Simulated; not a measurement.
# HfO2: deformation potentials from strained cells

Aim: how do the band edges of HfO2 move and split under small strains? The cell was relaxed beforehand at this level; its volume lies 4.1 % under that of the starting entry.

Program: an electronic-structure code. Level of theory: DFT PBEsol, scalar-relativistic, plane waves, PAW; PAW set soft_1. Results are calculated unless marked as measured.

**1. The starting structure**

Symmetry: Fm-3m, No. 225, cubic system. Conventional cell: a = 5.044 Å, b = 5.044 Å, c = 5.044 Å, α = 90.00°, β = 90.00°, γ = 90.00°. Hf has 8 O at 2.18 Å nearest. Nearest to O lie 4 Hf at 2.18 Å. Farther neighbours and most contacts between anions are not listed.

**2. Tighter thresholds**

The runs that follow take small differences, which need a base closer to rest than an ordinary relaxation gives.

Input file input.yaml:

```yaml
crystal:
  lattice:
    - [0.0, 2.5220428308, 2.5220428308]
    - [2.5220428308, 0.0, 2.5220428308]
    - [2.5220428308, 2.5220428308, 0.0]
  atoms:
    - { symbol: Hf, position: [0.0, 0.0, 0.0] }
    - { symbol: O, position: [0.25, 0.25, 0.25] }
    - { symbol: O, position: [0.75, 0.75, 0.75] }
kpoints:
  mp_grid: { grid: [6, 6, 6] }
hamiltonian:
  xc: pbesol
  pseudopotentials: { kind: paw, paw: { folder: soft_1 }, xc_functional: pbe }
scf:
  occupations: { method: fixed }
output:
  forces: true
  stress: true
  eigenvalues: true
basis:
  ecutwfc: 600.0
relax:
  adjacent_minimum: "off"
  f_tol: 0.001
  max_steps: 60
  cell: { stress_tol: 0.01 }
```

Launch:

```sh
dft run input.yaml --threads 4 --pin off --max-ram 16384MiB --backend cpu --events-out ev --progress --plain --runs-dir out
```

Numbers of over 12 decimals in the logs are rounded to 6 here.

What it wrote:

```text
Engine: dft, aarch64-unknown-linux-gnu
Pseudopotentials: kind: paw
Pseudopotential: Hf, paw, valence charge 26, recommended cutoff 420 eV (normal), soft_1/Hf.paw
Pseudopotential: O, paw, valence charge 6, recommended cutoff 420 eV (normal), soft_1/O.paw
Functional definition: PBEsol
  exchange = pbesol_x
  correlation = pbesol_c
Crystal: 3 atoms, lattice volume = 32.084 Å³
[...]
F+E_penalty+E_count = -16725.86139641 eV   max|allowed force component| = 1.349e-17 eV/Å   (the final SCF, on the basis selected at the relaxed cell)
  cell:  # Å, volume = 32.0872 Å³
    - [0, 2.522129, 2.522129]
    - [2.522129, 0, 2.522129]
    - [2.522129, 2.522129, 0]
  atoms:
    - { symbol: Hf, position: [0, 0, 0] }
    - { symbol: O, position: [0.25, 0.25, 0.25] }
    - { symbol: O, position: [0.750000, 0.750000, 0.750000] }
[key lines of the parts left out:]
SCF converged after 7 iterations
Free energy (F): -16725.861396 eV
Fermi energy:    14.970612 eV
P = ⅓ Tr σ = -0.0038 GPa (-0.038 kbar)
```

Elapsed: 1.4 s, on 4 threads of Arm Neoverse V2, shared host; peak memory 0.34 GiB.

Little changed from the start: no atom moved by 0.005 Å and no cell edge by 0.1 %.

A gap read on the k-mesh alone can miss the band edges.

This step gave:

| Item | Value |
| --- | --- |
| free energy | -16725.8614 eV |
| pressure | -0.003827 GPa |
| energy per atom | -5575.2871 eV |
| volume per atom | 10.70 Å³/atom |
| VBM k | 0, -0.5, -0.5 |
| CBM k | 0, -0.5, -0.5 |
| gap on the ground-state mesh | 3.689 eV |
| direct gap on the ground-state mesh | 3.689 eV |

**3. Curvature at the band edges**

The curvature is taken from levels at small steps around each extremum, in 13 directions and at two step lengths.

Input file input.yaml:

```yaml
crystal:
  lattice:
    - [0.0, 2.5221291604, 2.5221291604]
    - [2.5221291604, 0.0, 2.5221291604]
    - [2.5221291604, 2.5221291604, 0.0]
  atoms:
    - { symbol: Hf, position: [0.0, 0.0, 0.0] }
    - { symbol: O, position: [0.25, 0.25, 0.25] }
    - { symbol: O, position: [0.75, 0.75, 0.75] }
kpoints:
  mp_grid: { grid: [6, 6, 6] }
hamiltonian:
  xc: pbesol
  pseudopotentials: { kind: paw, paw: { folder: soft_1 }, xc_functional: pbe }
scf:
  occupations: { method: gaussian, width: 0.01 }
  n_extra_bands: 9
output:
  eigenvalues: true
  eigenstates:
    kpoints:
      - [0.0, -0.5, -0.5]
      - [0.0, -0.496788725, -0.496788725]
      - [0.003211275, -0.5, -0.496788725]
      - [0.003211275, -0.496788725, -0.5]
      - [0.002270714, -0.497729286, -0.495458572]
      - [-0.002270714, -0.497729286, -0.5]
      - [0.002270714, -0.495458572, -0.497729286]
      - [-0.002270714, -0.5, -0.497729286]
      [... 204 more points cut here ...]
basis:
  ecutwfc: 600.0
checkpoint:
  read: start.run
  write: ck
  compress: false
  write_wavefunctions: false
  write_every: 100000
```

What it wrote:

```text
Warning: checkpoint.read: basis.xc_grid differs: saved 2, current 1 (points along each axis for each point of the dense box; where the key is left out runs that use forces, runs that use the stress, dielectric runs by a finite field, finite-displacement phonons, runs of phonons.displacement_patterns under a GGA or a meta-GGA, phonons by method: dfpt, dielectric runs by the response, runs on support functions, runs on [...]
[...]
--- Band table (eV; the first three rows and the last of 16) ---
  k-point 0: bands = [... 15 lower, 9.4177, 14.3360, 14.3360, 14.3360, 18.7794, 18.7794, 20.6783, 25.5760, ... 5 higher]
  k-point 1: bands = [... 15 lower, 10.1809, 13.5678, 13.8529, 13.8529, 19.2577, 19.2577, 21.6255, 24.4712, ... 5 higher]
  k-point 2: bands = [... 15 lower, 11.5696, 12.3516, 13.2387, 13.2387, 19.6330, 19.6330, 21.8011, 24.5253, ... 5 higher]
  k-point 15: bands = [... 15 lower, 11.8515, 12.8053, 13.4409, 14.8124, 19.3669, 20.3108, 21.8688, 22.5389, ... 5 higher]
[key lines of the parts left out:]
SCF converged after 2 iterations
Free energy (F): -16725.861401 eV
Fermi energy:    16.814966 eV
```

The job ended after 2.6 s (4 threads; peak memory 0.4 GiB; 9.2 s of CPU time).

Numbers from this step:

- gap: 3.689 eV
- least direct gap at the extrema: 3.689 eV

Principal masses from central differences at 0.008 and 0.03 1/Å; none where several bands meet, where no mass tensor could be fitted or where the gap at the point is too small for a parabola. Band extrema:

```tsv
band	point	k1	k2	k3	valleys in the zone	degeneracy	E - E_VBM (eV)	direct gap there (eV)	m1 (m_e)	m2 (m_e)	m3 (m_e)	DOS mass of one valley (m_e)	conductivity mass (m_e)	non-parabolicity (1/eV)
conduction	X	0	-0.5	-0.5	3	1	3.689	3.689	0.701	0.701	1.12	0.82	0.802	-
conduction	Γ	0	0	0	1	2	3.809	4.443	-	-	-	-	-	-
conduction	Γ-K 0.69	0	0.2582	-0.2582	12	1	4.257	5.038	0.959	1.66	2.34	1.55	1.45	-
valence	X	0	-0.5	-0.5	3	1	0	3.689	0.28	3.01	3.01	1.36	0.707	-
```

The refined gap is 3.689 eV, within a few meV of the value on the ground-state mesh. Spin–orbit coupling is left out, and with these heavy atoms it can move the edges and change the masses.

**4. Strained cell: uniform, +0.5 %**

Uniform scaling of the cell gives the volume potentials and the stiffness against it.

The cell differs from the one that the last finished run ended in (a 3.567 → 3.585 Å, b 3.567 → 3.585 Å, c 3.567 → 3.585 Å).

Input file input.yaml:

```yaml
crystal:
  lattice:
    - [0.0, 2.5347398062, 2.5347398062]
    - [2.5347398062, 0.0, 2.5347398062]
    - [2.5347398062, 2.5347398062, 0.0]
  atoms:
    - { symbol: Hf, position: [0.0, 0.0, 0.0] }
    - { symbol: O, position: [0.25, 0.25, 0.25] }
    - { symbol: O, position: [0.75, 0.75, 0.75] }
kpoints:
  mp_grid: { grid: [6, 6, 6] }
hamiltonian:
  xc: pbesol
  pseudopotentials: { kind: paw, paw: { folder: soft_1 }, xc_functional: pbe }
scf:
  occupations: { method: gaussian, width: 0.01 }
  n_extra_bands: 7
output:
  forces: true
  stress: true
  eigenvalues: true
  eigenstates:
    kpoints:
      - [0.0, 0.5, 0.5]
      - [0.5, 0.0, 0.5]
      - [0.5, 0.5, 0.0]
      - [0.0, 0.0, 0.0]
      - [0.0, -0.258225984, 0.258225984]
      - [-0.258225984, 0.0, 0.258225984]
      - [-0.258225984, 0.258225984, 0.0]
      - [-0.258225984, 0.483548033, -0.258225984]
      - [-0.258225984, -0.258225984, 0.483548033]
      - [0.483548033, -0.258225984, -0.258225984]
      - [0.0, 0.5, 0.5]
      - [0.5, 0.0, 0.5]
      - [0.5, 0.5, 0.0]
  write_potential: true
  volumetric_format: npy
basis:
  ecutwfc: 600.0
```

What it wrote:

```text
[...]
Crystal: 3 atoms, lattice volume = 32.571 Å³
Basis set: ecut = 600 eV, 1067 PW (Γ), exchange–correlation on 60×60×60 points (8 copies of the dense FFT grid, shifted against one another)
Bands: 26, of which v1, the nominal top of the filled ones, is band 19 counted from 1 (18 counted from 0)
Symmetry: 48 space group operations
[...]
k-points: 16 of 216
[...]
k-point 0: bands = [... 15 lower, 9.2253, 14.0543, 14.0543, 14.0543, 18.4603, 18.4603, 20.2746, 25.1020, ... 3 higher]
  k-point 1: bands = [... 15 lower, 9.9656, 13.2877, 13.5810, 13.5810, 18.9239, 18.9239, 21.2280, 24.0268, ... 3 higher]
  k-point 2: bands = [... 15 lower, 11.3215, 12.0809, 12.9717, 12.9717, 19.2894, 19.2894, 21.4211, 24.1034, ... 3 higher]
  k-point 15: bands = [... 15 lower, 11.5968, 12.5484, 13.1791, 14.5264, 19.0304, 19.9518, 21.4496, 22.1222, ... 3 higher]
[key lines of the parts left out:]
SCF converged after 8 iterations
Free energy (F): -16725.855507 eV
Fermi energy:    16.508331 eV
P = ⅓ Tr σ = -3.8479 GPa (-38.479 kbar)
```

Wall time 0.9 s (4 threads); peak memory 0.33 GiB.

From the run's Fermi level; bands 1 to 19 are filled. Levels at the listed points:

```tsv
k1	k2	k3	band 17 (eV)	band 18 (eV)	band 19 (eV)	band 20 (eV)	band 21 (eV)	band 22 (eV)
0	0.5	0.5	-3.432	-3.432	-1.827	1.827	3.601	4.764
0.5	0	0.5	-3.432	-3.432	-1.827	1.827	3.601	4.764
0.5	0.5	0	-3.432	-3.432	-1.827	1.827	3.601	4.764
0	0	0	-2.454	-2.454	-2.454	1.952	1.952	3.766
0	-0.2582	0.2582	-4.742	-3.81	-2.602	2.391	3.371	5.418
-0.2582	0	0.2582	-4.742	-3.81	-2.602	2.391	3.371	5.418
-0.2582	0.2582	0	-4.742	-3.81	-2.602	2.391	3.371	5.418
-0.2582	0.4835	-0.2582	-4.742	-3.81	-2.602	2.391	3.371	5.418
-0.2582	-0.2582	0.4835	-4.742	-3.81	-2.602	2.391	3.371	5.418
0.4835	-0.2582	-0.2582	-4.742	-3.81	-2.602	2.391	3.371	5.418
0	0.5	0.5	-3.432	-3.432	-1.827	1.827	3.601	4.764
0.5	0	0.5	-3.432	-3.432	-1.827	1.827	3.601	4.764
0.5	0.5	0	-3.432	-3.432	-1.827	1.827	3.601	4.764
```

The pressure is -3.85 GPa.

The run ends at a pressure of -3.85 GPa.

**5. Strained cell: uniform, -0.5 %**

The same strain reversed: the difference of the two runs gives the linear term.

The cell differs from the one that the last finished run ended in (a 3.585 → 3.549 Å, b 3.585 → 3.549 Å, c 3.585 → 3.549 Å).

Edit input.yaml of step 4 so:

```diff
@@ -2,5 +2,5 @@
   lattice:
-    - [0.0, 2.5347398062, 2.5347398062]
-    - [2.5347398062, 0.0, 2.5347398062]
-    - [2.5347398062, 2.5347398062, 0.0]
+    - [0.0, 2.5095185146, 2.5095185146]
+    - [2.5095185146, 0.0, 2.5095185146]
+    - [2.5095185146, 2.5095185146, 0.0]
   atoms:
```

What it wrote:

```text
[...]
Crystal: 3 atoms, lattice volume = 31.608 Å³
Basis set: ecut = 600 eV, 1067 PW (Γ), exchange–correlation on 60×60×60 points (8 copies of the dense FFT grid, shifted against one another)
Bands: 26, of which v1, the nominal top of the filled ones, is band 19 counted from 1 (18 counted from 0)
Symmetry: 48 space group operations
[...]
k-points: 16 of 216
[...]
k-point 0: bands = [... 15 lower, 9.6134, 14.6230, 14.6230, 14.6230, 19.1033, 19.1033, 21.0882, 26.0586, ... 3 higher]
  k-point 1: bands = [... 15 lower, 10.4005, 13.8533, 14.1299, 14.1299, 19.5969, 19.5969, 22.0286, 24.9232, ... 3 higher]
  k-point 2: bands = [... 15 lower, 11.8228, 12.6278, 13.5109, 13.5109, 19.9821, 19.9821, 22.1859, 24.9545, ... 3 higher]
  k-point 15: bands = [... 15 lower, 12.1117, 13.0672, 13.7074, 15.1037, 19.7090, 20.6757, 22.2957, 22.9628, ... 3 higher]
[key lines of the parts left out:]
SCF converged after 7 iterations
Free energy (F): -16725.855340 eV
Fermi energy:    17.127018 eV
P = ⅓ Tr σ = 4.1107 GPa (41.107 kbar)
```

It took 0.9 s on 4 threads; peak memory 0.33 GiB.

From the run's Fermi level; bands 1 to 19 are filled. Levels at the listed points:

```tsv
k1	k2	k3	band 17 (eV)	band 18 (eV)	band 19 (eV)	band 20 (eV)	band 21 (eV)	band 22 (eV)
0	0.5	0.5	-3.527	-3.527	-1.861	1.861	3.714	4.997
0.5	0	0.5	-3.527	-3.527	-1.861	1.861	3.714	4.997
0.5	0.5	0	-3.527	-3.527	-1.861	1.861	3.714	4.997
0	0	0	-2.504	-2.504	-2.504	1.976	1.976	3.961
0	-0.2582	0.2582	-4.863	-3.888	-2.649	2.434	3.479	5.605
-0.2582	0	0.2582	-4.863	-3.888	-2.649	2.434	3.479	5.605
-0.2582	0.2582	0	-4.863	-3.888	-2.649	2.434	3.479	5.605
-0.2582	0.4835	-0.2582	-4.863	-3.888	-2.649	2.434	3.479	5.605
-0.2582	-0.2582	0.4835	-4.863	-3.888	-2.649	2.434	3.479	5.605
0.4835	-0.2582	-0.2582	-4.863	-3.888	-2.649	2.434	3.479	5.605
0	0.5	0.5	-3.527	-3.527	-1.861	1.861	3.714	4.997
0.5	0	0.5	-3.527	-3.527	-1.861	1.861	3.714	4.997
0.5	0.5	0	-3.527	-3.527	-1.861	1.861	3.714	4.997
```

The pressure is 4.11 GPa.

The run ends at a pressure of 4.11 GPa.

**6. Strained cell: along z, +0.5 %**

A stretch along z lowers the symmetry: it can split degenerate edges and shift valleys on the z axis against those on x and y.

The cell differs from the one that the last finished run ended in (a 3.549 → 3.576 Å, b 3.549 → 3.576 Å, c 3.549 → 3.567 Å).

Edit input.yaml of step 5 so:

```diff
@@ -2,5 +2,5 @@
   lattice:
-    - [0.0, 2.5095185146, 2.5095185146]
-    - [2.5095185146, 0.0, 2.5095185146]
-    - [2.5095185146, 2.5095185146, 0.0]
+    - [0.0, 2.5221291604, 2.5347398062]
+    - [2.5221291604, 0.0, 2.5347398062]
+    - [2.5221291604, 2.5221291604, 0.0]
   atoms:
```

What it wrote:

```text
[...]
Crystal: 3 atoms, lattice volume = 32.248 Å³
Basis set: ecut = 600 eV, 1067 PW (Γ), exchange–correlation on 60×60×60 points (8 copies of the dense FFT grid, shifted against one another)
Bands: 26, of which v1, the nominal top of the filled ones, is band 19 counted from 1 (18 counted from 0)
Symmetry: 16 space group operations
[...]
k-points: 30 of 216
[...]
k-point 0: bands = [... 15 lower, 9.3577, 14.1975, 14.2641, 14.2641, 18.6436, 18.7001, 20.5448, 25.4117, ... 3 higher]
  k-point 1: bands = [... 15 lower, 10.1090, 13.4714, 13.7455, 13.7814, 19.1252, 19.1657, 21.4936, 24.3222, ... 3 higher]
  k-point 2: bands = [... 15 lower, 11.4865, 12.2608, 13.1395, 13.1597, 19.5176, 19.5179, 21.6742, 24.3833, ... 3 higher]
  k-point 29: bands = [... 15 lower, 11.3379, 13.2648, 13.2648, 14.8388, 18.5510, 20.3518, 21.5000, 23.0696, ... 3 higher]
[key lines of the parts left out:]
SCF converged after 8 iterations
Free energy (F): -16725.859962 eV
Fermi energy:    16.720728 eV
P = ⅓ Tr σ = -1.3113 GPa (-13.113 kbar)
```

Run time: 1.2 s. Hardware: 4 threads; peak memory 0.35 GiB; 3.6 s of CPU time.

From the run's Fermi level; bands 1 to 19 are filled. Levels at the listed points:

```tsv
k1	k2	k3	band 17 (eV)	band 18 (eV)	band 19 (eV)	band 20 (eV)	band 21 (eV)	band 22 (eV)
0	0.5	0.5	-3.525	-3.434	-1.829	1.829	3.631	4.858
0.5	0	0.5	-3.525	-3.434	-1.829	1.829	3.631	4.858
0.5	0.5	0	-3.456	-3.456	-1.882	1.83	3.631	4.779
0	0	0	-2.523	-2.457	-2.457	1.923	1.979	3.824
0	-0.2582	0.2582	-4.796	-3.841	-2.607	2.382	3.401	5.496
-0.2582	0	0.2582	-4.796	-3.841	-2.607	2.382	3.401	5.496
-0.2582	0.2582	0	-4.778	-3.853	-2.664	2.427	3.394	5.421
-0.2582	0.4835	-0.2582	-4.796	-3.841	-2.607	2.382	3.401	5.496
-0.2582	-0.2582	0.4835	-4.778	-3.853	-2.664	2.427	3.394	5.421
0.4835	-0.2582	-0.2582	-4.796	-3.841	-2.607	2.382	3.401	5.496
0	0.5	0.5	-3.525	-3.434	-1.829	1.829	3.631	4.858
0.5	0	0.5	-3.525	-3.434	-1.829	1.829	3.631	4.858
0.5	0.5	0	-3.456	-3.456	-1.882	1.83	3.631	4.779
```

At this level the gap is 3.66 eV on the k-mesh of the self-consistent run, which can miss the band edges.

**7. Strained cell: along z, -0.5 %**

The same strain reversed: the difference of the two runs gives the linear term.

The cell differs from the one that the last finished run ended in (a 3.576 → 3.558 Å, b 3.576 → 3.558 Å, γ 59.8 → 60.2°).

Edit input.yaml of step 6 so:

```diff
@@ -2,4 +2,4 @@
   lattice:
-    - [0.0, 2.5221291604, 2.5347398062]
-    - [2.5221291604, 0.0, 2.5347398062]
+    - [0.0, 2.5221291604, 2.5095185146]
+    - [2.5221291604, 0.0, 2.5095185146]
     - [2.5221291604, 2.5221291604, 0.0]
```

What it wrote:

```text
[...]
Crystal: 3 atoms, lattice volume = 31.927 Å³
Basis set: ecut = 600 eV, 1067 PW (Γ), exchange–correlation on 60×60×60 points (8 copies of the dense FFT grid, shifted against one another)
Bands: 26, of which v1, the nominal top of the filled ones, is band 19 counted from 1 (18 counted from 0)
Symmetry: 16 space group operations
[...]
k-points: 30 of 216
[...]
k-point 0: bands = [... 15 lower, 9.4852, 14.4089, 14.4089, 14.4766, 18.8589, 18.9135, 20.8161, 25.7334, ... 3 higher]
  k-point 1: bands = [... 15 lower, 10.2540, 13.6602, 13.9254, 13.9674, 19.3501, 19.3895, 21.7605, 24.6210, ... 3 higher]
  k-point 2: bands = [... 15 lower, 11.6537, 12.4431, 13.3189, 13.3399, 19.7485, 19.7488, 21.9291, 24.6671, ... 3 higher]
  k-point 29: bands = [... 15 lower, 11.5025, 13.4082, 13.4082, 15.1047, 18.7682, 20.5946, 21.8903, 23.3942, ... 3 higher]
[key lines of the parts left out:]
SCF converged after 8 iterations
Free energy (F): -16725.859950 eV
Fermi energy:    16.936216 eV
P = ⅓ Tr σ = 1.3406 GPa (13.406 kbar)
```

Elapsed: 1.2 s, on 4 threads; peak memory 0.35 GiB; 3.6 s of CPU time.

From the run's Fermi level; bands 1 to 19 are filled. Levels at the listed points:

```tsv
k1	k2	k3	band 17 (eV)	band 18 (eV)	band 19 (eV)	band 20 (eV)	band 21 (eV)	band 22 (eV)
0	0.5	0.5	-3.55	-3.458	-1.885	1.831	3.66	4.874
0.5	0	0.5	-3.55	-3.458	-1.885	1.831	3.66	4.874
0.5	0.5	0	-3.528	-3.528	-1.831	1.832	3.658	4.954
0	0	0	-2.527	-2.527	-2.46	1.923	1.977	3.88
0	-0.2582	0.2582	-4.834	-3.884	-2.67	2.417	3.423	5.499
-0.2582	0	0.2582	-4.834	-3.884	-2.67	2.417	3.423	5.499
-0.2582	0.2582	0	-4.852	-3.872	-2.611	2.372	3.43	5.575
-0.2582	0.4835	-0.2582	-4.834	-3.884	-2.67	2.417	3.423	5.499
-0.2582	-0.2582	0.4835	-4.852	-3.872	-2.611	2.372	3.43	5.575
0.4835	-0.2582	-0.2582	-4.834	-3.884	-2.67	2.417	3.423	5.499
0	0.5	0.5	-3.55	-3.458	-1.885	1.831	3.66	4.874
0.5	0	0.5	-3.55	-3.458	-1.885	1.831	3.66	4.874
0.5	0.5	0	-3.528	-3.528	-1.831	1.832	3.658	4.954
```

For the gap on the ground-state mesh, step 3 gave 3.69 eV; this run, with strain -0.005 and type along z, gives 3.66 eV.

**8. Strained cell: shear along [111], +0.5 %**

A shear along [111] gives the trigonal potential and C44. The ions follow it, since the sublattices can shift against each other.

The cell differs from the one that the last finished run ended in (a 3.558 → 3.585 Å, b 3.558 → 3.585 Å, c 3.567 → 3.585 Å, α 59.9 → 59.3°, β 59.9 → 59.3°, γ 60.2 → 59.3°).

Edit input.yaml of step 7 so:

```diff
@@ -2,5 +2,5 @@
   lattice:
-    - [0.0, 2.5221291604, 2.5095185146]
-    - [2.5221291604, 0.0, 2.5095185146]
-    - [2.5221291604, 2.5221291604, 0.0]
+    - [0.0252212916, 2.5347398062, 2.5347398062]
+    - [2.5347398062, 0.0252212916, 2.5347398062]
+    - [2.5347398062, 2.5347398062, 0.0252212916]
   atoms:
@@ -40 +40,5 @@
   ecutwfc: 600.0
+relax:
+  adjacent_minimum: "off"
+  f_tol: 0.002
+  max_steps: 30
```

What it wrote:

```text
[...]
k-point 31: bands = [... 15 lower, 11.8218, 12.1683, 13.0876, 13.0876, 19.5095, 19.5095, 21.9031, 23.7846, ... 3 higher]
--- Relaxed structure (3 steps of the walk, 3 accepted, 0 SCFs on fresh bases) ---
  F+E_penalty+E_count = -16725.85931434 eV   max|allowed force component| = 2.315e-5 eV/Å
  atoms:
    - { symbol: Hf, position: [0, 0, 0] }
    - { symbol: O, position: [0.249254, 0.249254, 0.249254] }
    - { symbol: O, position: [0.750746, 0.750746, 0.750746] }
[key lines of the parts left out:]
SCF converged after 3 iterations
Free energy (F): -16725.859314 eV
Fermi energy:    16.816198 eV
P = ⅓ Tr σ = 0.0365 GPa (0.365 kbar)
```

It took 2.4 s on 4 threads; peak memory 0.37 GiB; 8.1 s of CPU time.

From the run's Fermi level; bands 1 to 19 are filled. Levels at the listed points:

```tsv
k1	k2	k3	band 17 (eV)	band 18 (eV)	band 19 (eV)	band 20 (eV)	band 21 (eV)	band 22 (eV)
0	0.5	0.5	-3.529	-3.431	-1.845	1.845	3.661	4.868
0.5	0	0.5	-3.529	-3.431	-1.845	1.845	3.661	4.868
0.5	0.5	0	-3.529	-3.431	-1.845	1.845	3.661	4.868
0	0	0	-2.49	-2.49	-2.458	1.965	1.965	3.864
0	-0.2582	0.2582	-4.832	-3.842	-2.647	2.455	3.405	5.532
-0.2582	0	0.2582	-4.832	-3.842	-2.647	2.455	3.405	5.532
-0.2582	0.2582	0	-4.832	-3.842	-2.647	2.455	3.405	5.532
-0.2582	0.4835	-0.2582	-4.772	-3.857	-2.607	2.373	3.446	5.484
-0.2582	-0.2582	0.4835	-4.772	-3.857	-2.607	2.373	3.446	5.484
0.4835	-0.2582	-0.2582	-4.772	-3.857	-2.607	2.373	3.446	5.484
0	0.5	0.5	-3.529	-3.431	-1.845	1.845	3.661	4.868
0.5	0	0.5	-3.529	-3.431	-1.845	1.845	3.661	4.868
0.5	0.5	0	-3.529	-3.431	-1.845	1.845	3.661	4.868
```

The relaxation ends 0.3 meV an atom lower, with a largest force component of 2.3e-5 eV/Å.

(Continued in part 2 of 2.)

[Launcher and loader lines and one remark on files are left out of these logs.]

[Logs are printed without paths, hosts, clocks, repeated set-up lines and the standing remarks that a program may print on its own settings, such as how far it seeks lower states.]

[Hosts, paths, dates, database ids (printed as entryN), source tags and the programs' standing remarks are cut or masked in the printed files.]
